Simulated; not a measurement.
## Carriers in ZrO2

Wanted: the gap, valleys, effective masses and constant-relaxation-time transport of ZrO2.

Main program and level: unnamed code; DFT PBEsol, scalar-relativistic, plane waves, PAW; PAW set soft_1.

### Step 1. The structure

Symmetry: P2_1/c, No. 14, monoclinic system. Conventional cell: a = 5.149 Å, b = 5.202 Å, c = 5.323 Å, α = 90.00°, β = 99.16°, γ = 90.00°. Nearest to Zr lie 7 O at 2.05 to 2.27 Å. O has 4 Zr at 2.15 to 2.27 Å nearest. Nearest to O lie 3 Zr at 2.05 to 2.16 Å. Farther neighbours and most contacts between anions are not listed.

### Step 2. A first look on a coarse mesh

A cheap first run: it tells metal from semiconductor and sets the mesh and the occupations of what follows.

Contents of input.yaml:

```yaml
crystal:
  lattice:
    - [5.1487, 0.0, 0.0]
    - [0.0, 5.2023, 0.0]
    - [-0.8477618041, 0.0, 5.2551587544]
  atoms:
    - { symbol: Zr, position: [0.2762, 0.0397, 0.209] }
    - { symbol: Zr, position: [0.7238, 0.5397, 0.291] }
    - { symbol: Zr, position: [0.7238, 0.9603, 0.791] }
    - { symbol: Zr, position: [0.2762, 0.4603, 0.709] }
    - { symbol: O, position: [0.449, 0.7559, 0.4792] }
    - { symbol: O, position: [0.551, 0.2559, 0.0208] }
    - { symbol: O, position: [0.551, 0.2441, 0.5208] }
    - { symbol: O, position: [0.449, 0.7441, 0.9792] }
    - { symbol: O, position: [0.0694, 0.3315, 0.3463] }
    - { symbol: O, position: [0.9306, 0.8315, 0.1537] }
    - { symbol: O, position: [0.9306, 0.6685, 0.6537] }
    - { symbol: O, position: [0.0694, 0.1685, 0.8463] }
kpoints:
  mp_grid: { grid: [4, 4, 4] }
hamiltonian:
  xc: pbesol
  pseudopotentials: { kind: paw, paw: { folder: soft_1 }, xc_functional: pbe }
scf:
  occupations: { method: gaussian, width: 0.1 }
output:
  forces: true
  stress: true
  eigenvalues: true
basis:
  ecutwfc: 600.0
```

Started as:

```sh
dft run input.yaml --threads 4 --pin off --max-ram 10240MiB --backend cpu --events-out ev --progress --plain --runs-dir out
```

Numbers of over 12 decimals in the logs are rounded to 6 here.

Output:

```text
Engine: dft, x86_64-unknown-linux-gnu
Pseudopotentials: kind: paw
Pseudopotential: Zr, paw, valence charge 12, recommended cutoff 420 eV (normal), soft_1/Zr.paw
Pseudopotential: O, paw, valence charge 6, recommended cutoff 420 eV (normal), soft_1/O.paw
Functional definition: PBEsol
  exchange = pbesol_x
  correlation = pbesol_c
Crystal: 12 atoms, lattice volume = 140.760 Å³
Basis set: ecut = 600 eV, 4687 PW (Γ), exchange–correlation on 90×90×90 points (8 copies of the dense FFT grid, shifted against one another)
Bands: 60, of which v1, the nominal top of the filled ones, is band 48 counted from 1 (47 counted from 0)
Symmetry: 4 space group operations
Space group: P21/c (ITA 14), of the structure as read, at distance tolerance 5.2e-5 Å
k-points: 30 of 64
Non-local potential: Zr, projectors of the file, l = 0: 3, l = 1: 2, l = 2: 2, l = 3: 1
Non-local potential: O, projectors of the file, l = 0: 2, l = 1: 2, l = 2: 1
PAW form: soft (Blöchl's): semilocal exchange-correlation on the pseudo side does not see the compensation charge
PAW frozen core: Zr, regenerated for the run's functional, and the local potential with it (the file was generated under x = pbe(κ = 0.804, μ = 0.219515), c = pbe(β = 0.066725))
PAW frozen core: O, regenerated for the run's functional, and the local potential with it (the file was generated under x = pbe(κ = 0.804, μ = 0.219515), c = pbe(β = 0.066725))
PAW one-centre angular grid: Zr, 590 points (default); XC on 64 Gauss nodes
PAW one-centre angular grid: O, 110 points (default); XC on 64 Gauss nodes
Initial density: superposition of atomic densities (chi_scale 0.1, normalization cell, long waves kept (reshape's long-wave potential 0.02 eV rms))
Initial wavefunctions: pseudopotential atomic-orbital guess
Functional: x = pbesol(κ = 0.804, μ = 0.123457), c = pbesol(β = 0.046)
SCF iter   1: F=—  HF=-21023.617277 eV  |F-HF|=—  |Δ(HF+E_count)|=         —  Δρ=5.16e-2  dr2=3.37e0  ethr=3.10e-3  ⟨swp⟩=5.9  Hψ=6914  notcnv=0
preconditioner: auto → Resta (q_TF=auto, 2.560 Å⁻¹)  ε∞=4.1  [insulator: Δε(μ)=3.477 eV  Ē_g=16.718 eV  σ=0.100 eV  W_gap=1.00  n_scr=34 (ndim 8)  ℏωp=29.4 eV  f_vac=0.000  D(μ)=0.00/eV (n_scr^D=0)  ε∞_Penn≈4.1]
SCF iter   2: F=—  HF=-21023.350807 eV  |F-HF|=—  |Δ(HF+E_count)|=   2.66e-1  Δρ=3.04e-2  dr2=1.11e0  ethr=3.10e-3  ⟨swp⟩=2.0  Hψ=2257  notcnv=0  defer=173
SCF iter   3: F=—  HF=-21023.276859 eV  |F-HF|=—  |Δ(HF+E_count)|=   7.39e-2  Δρ=1.43e-2  dr2=2.97e-1  ethr=1.15e-3  ⟨swp⟩=2.5  Hψ=2550  notcnv=0  defer=173
SCF iter   4: F=—  HF=-21023.220319 eV  |F-HF|=—  |Δ(HF+E_count)|=   5.65e-2  Δρ=3.31e-3  dr2=1.45e-2  ethr=3.10e-4  ⟨swp⟩=2.0  Hψ=2987  notcnv=0  defer=178
SCF iter   5: F=—  HF=-21023.227982 eV  |F-HF|=—  |Δ(HF+E_count)|=   7.66e-3  Δρ=1.48e-3  dr2=2.58e-3  ethr=1.51e-5  ⟨swp⟩=2.0  Hψ=2372  notcnv=0  defer=88
automatic band count: iteration 5 solves 57 bands in place of 60: the levels show a gap, and the empty bands left out lie too high to hold charge; the band table lists the bands solved (type scf.n_extra_bands for more)
SCF iter   6: F=—  HF=-21023.228013 eV  |F-HF|=—  |Δ(HF+E_count)|=   3.03e-5  Δρ=6.62e-4  dr2=4.69e-4  ethr=2.68e-6  ⟨swp⟩=2.0  Hψ=2578  notcnv=0  defer=88
SCF iter   7: F=—  HF=-21023.228087 eV  |F-HF|=—  |Δ(HF+E_count)|=   7.49e-5  Δρ=1.62e-4  dr2=3.55e-5  ethr=4.88e-7  ⟨swp⟩=2.0  Hψ=2316  notcnv=0  defer=88
SCF iter   8: F=—  HF=-21023.227999 eV  |F-HF|=—  |Δ(HF+E_count)|=   8.82e-5  Δρ=3.19e-5  dr2=1.61e-6  ethr=3.70e-8  ⟨swp⟩=2.0  Hψ=2344  notcnv=0  defer=88
SCF iter   9: F=-21023.228001 eV  HF=-21023.228001 eV  |F-HF|=2.48e-8  |Δ(HF+E_count)|=   1.37e-6  Δρ=4.54e-6  dr2=3.31e-8  ethr=1.04e-10  ⟨swp⟩=11.1  Hψ=8913  notcnv=0
SCF 1 converged in 9 iterations: F = -21023.228001 eV  dr2 = 3.31e-8
  greatest PAW one-centre occupation: 0.996 electrons in one spin orbital (limit 2), on the Zr atom at site 2 (counted from 0), in its partial waves of l = 0
SCF converged after 9 iterations
Free energy (F): -21023.228001 eV
Harris-Foulkes:  -21023.228001 eV  (|F-HF|=2.48e-8)
Internal energy: -21023.228001 eV  (E = F + TS)
E sigma→0 (E₀):  -21023.228001 eV
Fermi energy:    12.138443 eV
--- Per-component energies (eV) ---
  E_band       = -376.945876
  E_kinetic    = 2615.263761
  E_local      = -4962.207054  (includes V_loc(G=0)·N_el)
  E_nonlocal   = 715.250085
  E_hartree    = 1721.312488
  E_xc         = -1186.515440
  E_vxc        = -1463.540790  (∫ρ·V_xc dr)
  E_paw        = -12892.088267  (= ΣΔE_a)
  E_vpaw       = -724.341570  (= ΣTr[D̂ρ^β])
  E_aug_tail   = 0.001531  (compensation charges beyond the density's cutoff)
  E_ewald      = -7035.190292
  E_core_change = 0.945187  (= ΣΔE_core)
  E_smearing   = -0.000000  (= −TS)
  E_closure    = -0.000000  (closes the sum)
  Σ components = -21023.228001   (vs F -21023.228001, Δ=0.00e0)
--- Forces (eV/Å), atoms counted from 1 ---
  atom   1  Zr     0.00371034     0.15043580     0.04283392
  atom   2  Zr    -0.00371034     0.15043580    -0.04283392
  atom   3  Zr    -0.00371034    -0.15043580    -0.04283392
  atom   4  Zr     0.00371034    -0.15043580     0.04283392
  atom   5  O      0.03763427     0.10083221    -0.02985127
  atom   6  O     -0.03763427     0.10083221     0.02985127
  atom   7  O     -0.03763427    -0.10083221     0.02985127
  atom   8  O      0.03763427    -0.10083221    -0.02985127
  atom   9  O     -0.03784775     0.00684961    -0.01861157
  atom  10  O      0.03784775     0.00684961     0.01861157
  atom  11  O      0.03784775    -0.00684961     0.01861157
  atom  12  O     -0.03784775    -0.00684961    -0.01861157
  max |Σ_I F_I| component: 1.39e-17 eV/Å
--- Stress (GPa, compression-positive) ---
       -1.934598       0.000000      -0.702362
        0.000000      -1.400383       0.000000
       -0.702362       0.000000      -2.053508
  P = ⅓ Tr σ = -1.7962 GPa (-17.962 kbar)
--- Band table (eV; the first three rows and the last of 30) ---
  k-point 0: bands = [... 44 lower, 9.7415, 9.8370, 10.1230, 10.3369, 14.3077, 14.6693, 14.9461, 15.2180, ... 5 higher]
  k-point 1: bands = [... 44 lower, 9.6957, 9.7705, 9.9515, 10.0981, 14.3829, 14.6952, 14.7104, 15.1341, ... 5 higher]
  k-point 2: bands = [... 44 lower, 9.5822, 9.5822, 9.8714, 9.8714, 14.5475, 14.5475, 14.8365, 14.8365, ... 5 higher]
  k-point 29: bands = [... 44 lower, 9.3264, 9.3264, 9.6368, 9.6368, 14.3738, 14.3738, 14.9099, 14.9099, ... 5 higher]
```

Elapsed: 6.4 s, on 4 threads of Intel Xeon Platinum 8488C (Sapphire Rapids), shared host; peak memory 0.84 GiB.

The column dr2 measures how far the density is from self-consistency, as an energy; F and HF (Harris–Foulkes) agree once it is small.

A gap read on the k-mesh alone can miss the band edges.

This step gave:

```
free energy                         : -21023.2280 eV
pressure                            : -1.796 GPa
energy per atom                     : -1751.9357 eV
volume per atom                     : 11.73 Å³/atom
VBM k                               : 0, 0, 0
CBM k                               : -0.5, 0, 0
gap on the ground-state mesh        : 3.603 eV
direct gap on the ground-state mesh : 3.678 eV
```

Force by atom:

| atom | x (eV/Å) | y (eV/Å) | z (eV/Å) | size |
| --- | --- | --- | --- | --- |
| Zr1 | 0.004 | 0.150 | 0.043 | 0.156 |
| Zr2 | -0.004 | 0.150 | -0.043 | 0.156 |
| Zr3 | -0.004 | -0.150 | -0.043 | 0.156 |
| Zr4 | 0.004 | -0.150 | 0.043 | 0.156 |
| O5 | 0.038 | 0.101 | -0.030 | 0.112 |
| O6 | -0.038 | 0.101 | 0.030 | 0.112 |
| O7 | -0.038 | -0.101 | 0.030 | 0.112 |
| O8 | 0.038 | -0.101 | -0.030 | 0.112 |
| O9 | -0.038 | 0.007 | -0.019 | 0.043 |
| O10 | 0.038 | 0.007 | 0.019 | 0.043 |
| O11 | 0.038 | -0.007 | 0.019 | 0.043 |
| O12 | -0.038 | -0.007 | -0.019 | 0.043 |

The cell starts stretched (-1.8 GPa), and the mesh shows a gap of 3.60 eV.

### Step 3. Relaxing the structure

Band edges move by tens of meV for each per cent of volume, so cell and ions are relaxed before anything is read from the bands.

Changes to input.yaml since step 2:

```diff
@@ -24,3 +24,3 @@
 scf:
-  occupations: { method: gaussian, width: 0.1 }
+  occupations: { method: gaussian, width: 0.02 }
 output:
@@ -31 +31,6 @@
   ecutwfc: 600.0
+relax:
+  adjacent_minimum: "off"
+  f_tol: 0.005
+  max_steps: 80
+  cell: { stress_tol: 0.05 }
```

Output:

```text
[...]
Crystal: 12 atoms, lattice volume = 140.760 Å³
Basis set: ecut = 600 eV, 4687 PW (Γ), exchange–correlation on 90×90×90 points (8 copies of the dense FFT grid, shifted against one another)
Bands: 60, of which v1, the nominal top of the filled ones, is band 48 counted from 1 (47 counted from 0)
Symmetry: 4 space group operations
[...]
k-points: 30 of 64
[...]
SCF iter   1: F=—  HF=-21023.617182 eV  |F-HF|=—  |Δ(HF+E_count)|=         —  Δρ=5.16e-2  dr2=3.37e0  ethr=3.10e-3  ⟨swp⟩=6.0  Hψ=6763  notcnv=0  defer=3
[...]
SCF iter   9: F=-21023.228001 eV  HF=-21023.228001 eV  |F-HF|=2.58e-8  |Δ(HF+E_count)|=   1.38e-6  Δρ=4.59e-6  dr2=3.40e-8  ethr=1.04e-10  ⟨swp⟩=12.7  Hψ=9661  notcnv=0
SCF 1 converged in 9 iterations: F = -21023.228001 eV  dr2 = 3.40e-8
[...]
relax step   1: F+E_penalty+E_count = -21023.22800065 eV  Δ(F+E_penalty+E_count) = +0.000e0 eV  max|allowed force component| = 1.504e-1 eV/Å  Δτ_max = 0.0000 Å  P = -1.796 GPa  Ω = 140.760 Å³  (9 SCF iters, dr2 threshold 1.00e-7 eV, accepted)
Crystal: 12 atoms, lattice volume = 139.343 Å³
Basis set: ecut = 600 eV, 4651 PW (Γ), exchange–correlation on 90×90×90 points (8 copies of the dense FFT grid, shifted against one another)
[...]
iter 1 solved again at ethr=4.41e-6 eV; its pass at ethr=3.10e-3 eV (dr2=4.23e-3 eV) is discarded
[...]
SCF iter   6: F=-21023.241828 eV  HF=-21023.241829 eV  |F-HF|=6.31e-7  |Δ(HF+E_count)|=   6.45e-7  Δρ=2.74e-5  dr2=9.02e-7  ethr=1.25e-9  ⟨swp⟩=8.4  Hψ=8060  notcnv=0
SCF 2 converged in 6 iterations: F = -21023.241828 eV  dr2 = 9.02e-7
relax step   2: F+E_penalty+E_count = -21023.24182842 eV  Δ(F+E_penalty+E_count) = -1.383e-2 eV  max|allowed force component| = 8.387e-2 eV/Å  Δτ_max = 0.0135 Å  P = +0.361 GPa  Ω = 139.343 Å³  energy of the carried Pulay correction = +1.173e-4 eV  (6 SCF iters, dr2 threshold 1.20e-6 eV, accepted)
Crystal: 12 atoms, lattice volume = 139.471 Å³
Basis set: ecut = 600 eV, 4647 PW (Γ), exchange–correlation on 90×90×90 points (8 copies of the dense FFT grid, shifted against one another)
[...]
SCF iter   4: F=-21023.245073 eV  HF=-21023.245073 eV  |F-HF|=7.83e-8  |Δ(HF+E_count)|=   5.69e-6  Δρ=2.55e-5  dr2=5.85e-7  ethr=1.25e-9  ⟨swp⟩=7.7  Hψ=9811  notcnv=0
SCF 3 converged in 4 iterations: F = -21023.245073 eV  dr2 = 5.85e-7
relax step   3: F+E_penalty+E_count = -21023.24507324 eV  Δ(F+E_penalty+E_count) = -3.245e-3 eV  max|allowed force component| = 4.929e-2 eV/Å  Δτ_max = 0.0048 Å  P = +0.287 GPa  Ω = 139.471 Å³  energy of the carried Pulay correction = +1.067e-4 eV  (4 SCF iters, dr2 threshold 1.20e-6 eV, accepted)
[...]
relax step   4: F+E_penalty+E_count = -21023.24671173 eV  Δ(F+E_penalty+E_count) = -1.638e-3 eV  max|allowed force component| = 1.331e-2 eV/Å  Δτ_max = 0.0047 Å  P = +0.005 GPa  Ω = 139.666 Å³  energy of the carried Pulay correction = +9.053e-5 eV  (5 SCF iters, dr2 threshold 4.87e-7 eV, accepted)
[...]
relax step   5: F+E_penalty+E_count = -21023.24697164 eV  Δ(F+E_penalty+E_count) = -2.599e-4 eV  max|allowed force component| = 5.719e-3 eV/Å  Δτ_max = 0.0070 Å  P = -0.016 GPa  Ω = 139.638 Å³  energy of the carried Pulay correction = +9.282e-5 eV  (7 SCF iters, dr2 threshold 2.28e-8 eV, accepted)
[...]
relax step   6: F+E_penalty+E_count = -21023.24707812 eV  Δ(F+E_penalty+E_count) = -1.065e-4 eV  max|allowed force component| = 5.352e-3 eV/Å  Δτ_max = 0.0070 Å  P = -0.038 GPa  Ω = 139.609 Å³  energy of the carried Pulay correction = +9.526e-5 eV  (6 SCF iters, dr2 threshold 2.04e-9 eV, accepted)
[...]
relax step   7: F+E_penalty+E_count = -21023.24713750 eV  Δ(F+E_penalty+E_count) = -5.938e-5 eV  max|allowed force component| = 3.308e-3 eV/Å  Δτ_max = 0.0081 Å  P = +0.001 GPa  Ω = 139.530 Å³  energy of the carried Pulay correction = +1.018e-4 eV  (7 SCF iters, dr2 threshold 1.00e-8 eV, accepted)
[...]
SCF iter   4: F=-21023.247033 eV  HF=-21023.247033 eV  |F-HF|=1.46e-11  |Δ(HF+E_count)|=  1.96e-10  Δρ=2.96e-7  dr2=1.02e-10  ethr=1.00e-12  ⟨swp⟩=4.2  Hψ=7674  notcnv=0
SCF 8 converged in 4 iterations: F = -21023.247033 eV  dr2 = 1.02e-10
relax step   8: F+E_penalty+E_count = -21023.24703317 eV  Δ(F+E_penalty+E_count) = +1.043e-4 eV  max|allowed force component| = 3.302e-3 eV/Å  Δτ_max = 0.0000 Å  P = +0.001 GPa  Ω = 139.530 Å³  stress off target by 4.75e-2 GPa  SCF on the basis re-selected at this cell (its energy is not comparable with the rows above)  (4 SCF iters)
basis re-selected at this cell: Δ(F+E_penalty+E_count) = +1.043e-4 eV, ΔP = -0.000 GPa vs the last step (what re-selecting the basis moved, of the pressure what is left beyond the Pulay correction that the steps carried, after the strain that the cell walked since its last selection, with what the two solves' SCF thresholds leave and, on support functions, any second-order correction that the steps lacked; it is no m [...]
SCF converged after 4 iterations
Free energy (F): -21023.247033 eV
[...]
Internal energy: -21023.247033 eV  (E = F + TS)
E sigma→0 (E₀):  -21023.247033 eV
Fermi energy:    12.242570 eV
[...]
--- Forces (eV/Å), atoms counted from 1 ---
  atom   1  Zr     0.00330222    -0.00077990     0.00122280
  atom   2  Zr    -0.00330222    -0.00077990    -0.00122280
  atom   3  Zr    -0.00330222     0.00077990    -0.00122280
  atom   4  Zr     0.00330222     0.00077990     0.00122280
  atom   5  O     -0.00191987     0.00210893    -0.00252614
  atom   6  O      0.00191987     0.00210893     0.00252614
  atom   7  O      0.00191987    -0.00210893     0.00252614
  atom   8  O     -0.00191987    -0.00210893    -0.00252614
  atom   9  O     -0.00079489     0.00051105    -0.00114898
  atom  10  O      0.00079489     0.00051105     0.00114898
  atom  11  O      0.00079489    -0.00051105     0.00114898
  atom  12  O     -0.00079489    -0.00051105    -0.00114898
  max |Σ_I F_I| component: 1.73e-18 eV/Å
--- Stress (GPa, compression-positive) ---
        0.023479       0.000000       0.005370
        0.000000      -0.047486       0.000000
        0.005370       0.000000       0.027031
  P = ⅓ Tr σ = 0.0010 GPa (0.010 kbar)
--- Band table (eV; the first three rows and the last of 30) ---
  k-point 0: bands = [... 44 lower, 9.7966, 9.9465, 10.2689, 10.4444, 14.4383, 14.8388, 15.1310, 15.4012, ... 8 higher]
  k-point 1: bands = [... 44 lower, 9.7977, 9.8809, 10.1017, 10.2212, 14.5206, 14.8609, 14.8699, 15.2717, ... 8 higher]
  k-point 2: bands = [... 44 lower, 9.6869, 9.6869, 9.9913, 9.9913, 14.6817, 14.6817, 14.9913, 14.9913, ... 8 higher]
  k-point 29: bands = [... 44 lower, 9.4109, 9.4109, 9.7777, 9.7777, 14.5355, 14.5355, 15.0947, 15.0947, ... 8 higher]
--- Relaxed structure (7 steps of the walk, 7 accepted, 1 SCFs on fresh bases) ---
  F+E_penalty+E_count = -21023.24703317 eV   max|allowed force component| = 3.302e-3 eV/Å   (the final SCF, on the basis selected at the relaxed cell)
  cell:  # Å, volume = 139.5302 Å³
    - [5.127597, 0, -0.019351]
    - [0, 5.212361, 0]
    - [-0.864038, 0, 5.223855]
  atoms:
    - { symbol: Zr, position: [0.277144, 0.043262, 0.209464] }
    - { symbol: Zr, position: [0.722856, 0.543262, 0.290536] }
    - { symbol: Zr, position: [0.722856, 0.956738, 0.790536] }
    - { symbol: Zr, position: [0.277144, 0.456738, 0.709464] }
    - { symbol: O, position: [0.448699, 0.757710, 0.479618] }
    - { symbol: O, position: [0.551301, 0.257710, 0.020382] }
    - { symbol: O, position: [0.551301, 0.242290, 0.520382] }
    - { symbol: O, position: [0.448699, 0.742290, 0.979618] }
    - { symbol: O, position: [0.070004, 0.336532, 0.341285] }
    - { symbol: O, position: [0.929996, 0.836532, 0.158715] }
    - { symbol: O, position: [0.929996, 0.663468, 0.658715] }
    - { symbol: O, position: [0.070004, 0.163468, 0.841285] }
```

It took 49 s on 4 threads; peak memory 0.88 GiB; 2.8 min of CPU time.

Step by step:

| step | energy less that of the first step (eV) | largest force component (eV/Å) | pressure (GPa) | volume (Å³) |
| --- | --- | --- | --- | --- |
| 1 | 0.0000 | 0.1504 | -1.80 | 140.76 |
| 2 | -0.0138 | 0.0839 | 0.36 | 139.34 |
| 3 | -0.0171 | 0.0493 | 0.29 | 139.47 |
| 4 | -0.0187 | 0.0133 | 0.01 | 139.67 |
| 5 | -0.0190 | 0.0057 | -0.02 | 139.64 |
| 6 | -0.0191 | 0.0054 | -0.04 | 139.61 |
| 7 | -0.0191 | 0.0033 | 0.00 | 139.53 |
| 8* | -0.0190 | 0.0033 | 0.00 | 139.53 |

Relaxation steps marked * repeat the geometry before them on a plane-wave basis chosen anew for their cell, so energy and pressure can jump there.

The run keeps the 4 symmetry operations that it works with, so distortions that break them were not tested.

| cell as run | before | after | change |
| --- | --- | --- | --- |
| a (Å) | 5.149 | 5.128 | -0.4 % |
| b (Å) | 5.202 | 5.212 | +0.2 % |
| c (Å) | 5.323 | 5.295 | -0.5 % |
| β (°) | 99.16 | 99.61 | +0.4 % |
| volume (Å³/atom) | 11.73 | 11.63 | -0.9 % |

The atoms that moved most (Å, as changes of fractional coordinates times the final cell):

| atom | dx | dy | dz | length |
| --- | --- | --- | --- | --- |
| O12 | 0.007 | -0.026 | -0.026 | 0.038 |
| O9 | 0.007 | 0.026 | -0.026 | 0.038 |
| O10 | -0.007 | 0.026 | 0.026 | 0.038 |
| O11 | -0.007 | -0.026 | 0.026 | 0.038 |
| Zr2 | -0.004 | 0.019 | -0.002 | 0.019 |
| Zr4 | 0.004 | -0.019 | 0.002 | 0.019 |
| Zr3 | -0.004 | -0.019 | -0.002 | 0.019 |
| Zr1 | 0.004 | 0.019 | 0.002 | 0.019 |

This step gave:

```
free energy                  : -21023.2470 eV
pressure                     : 0.001008 GPa
energy per atom              : -1751.9373 eV
volume per atom              : 11.63 Å³/atom
gap on the ground-state mesh : 3.596 eV
```

The relaxation ends with a largest force component of 0.0033 eV/Å and a pressure of 0.00 GPa.

[end of part 1 of 3]

[Launcher and loader lines and one remark on files are left out of these logs.]

[Logs are printed without paths, hosts, clocks, repeated set-up lines and the standing remarks that a program may print on its own settings, such as how far it seeks lower states.]

[Hosts, paths, dates, database ids (printed as entryN), source tags and the programs' standing remarks are cut or masked in the printed files.]
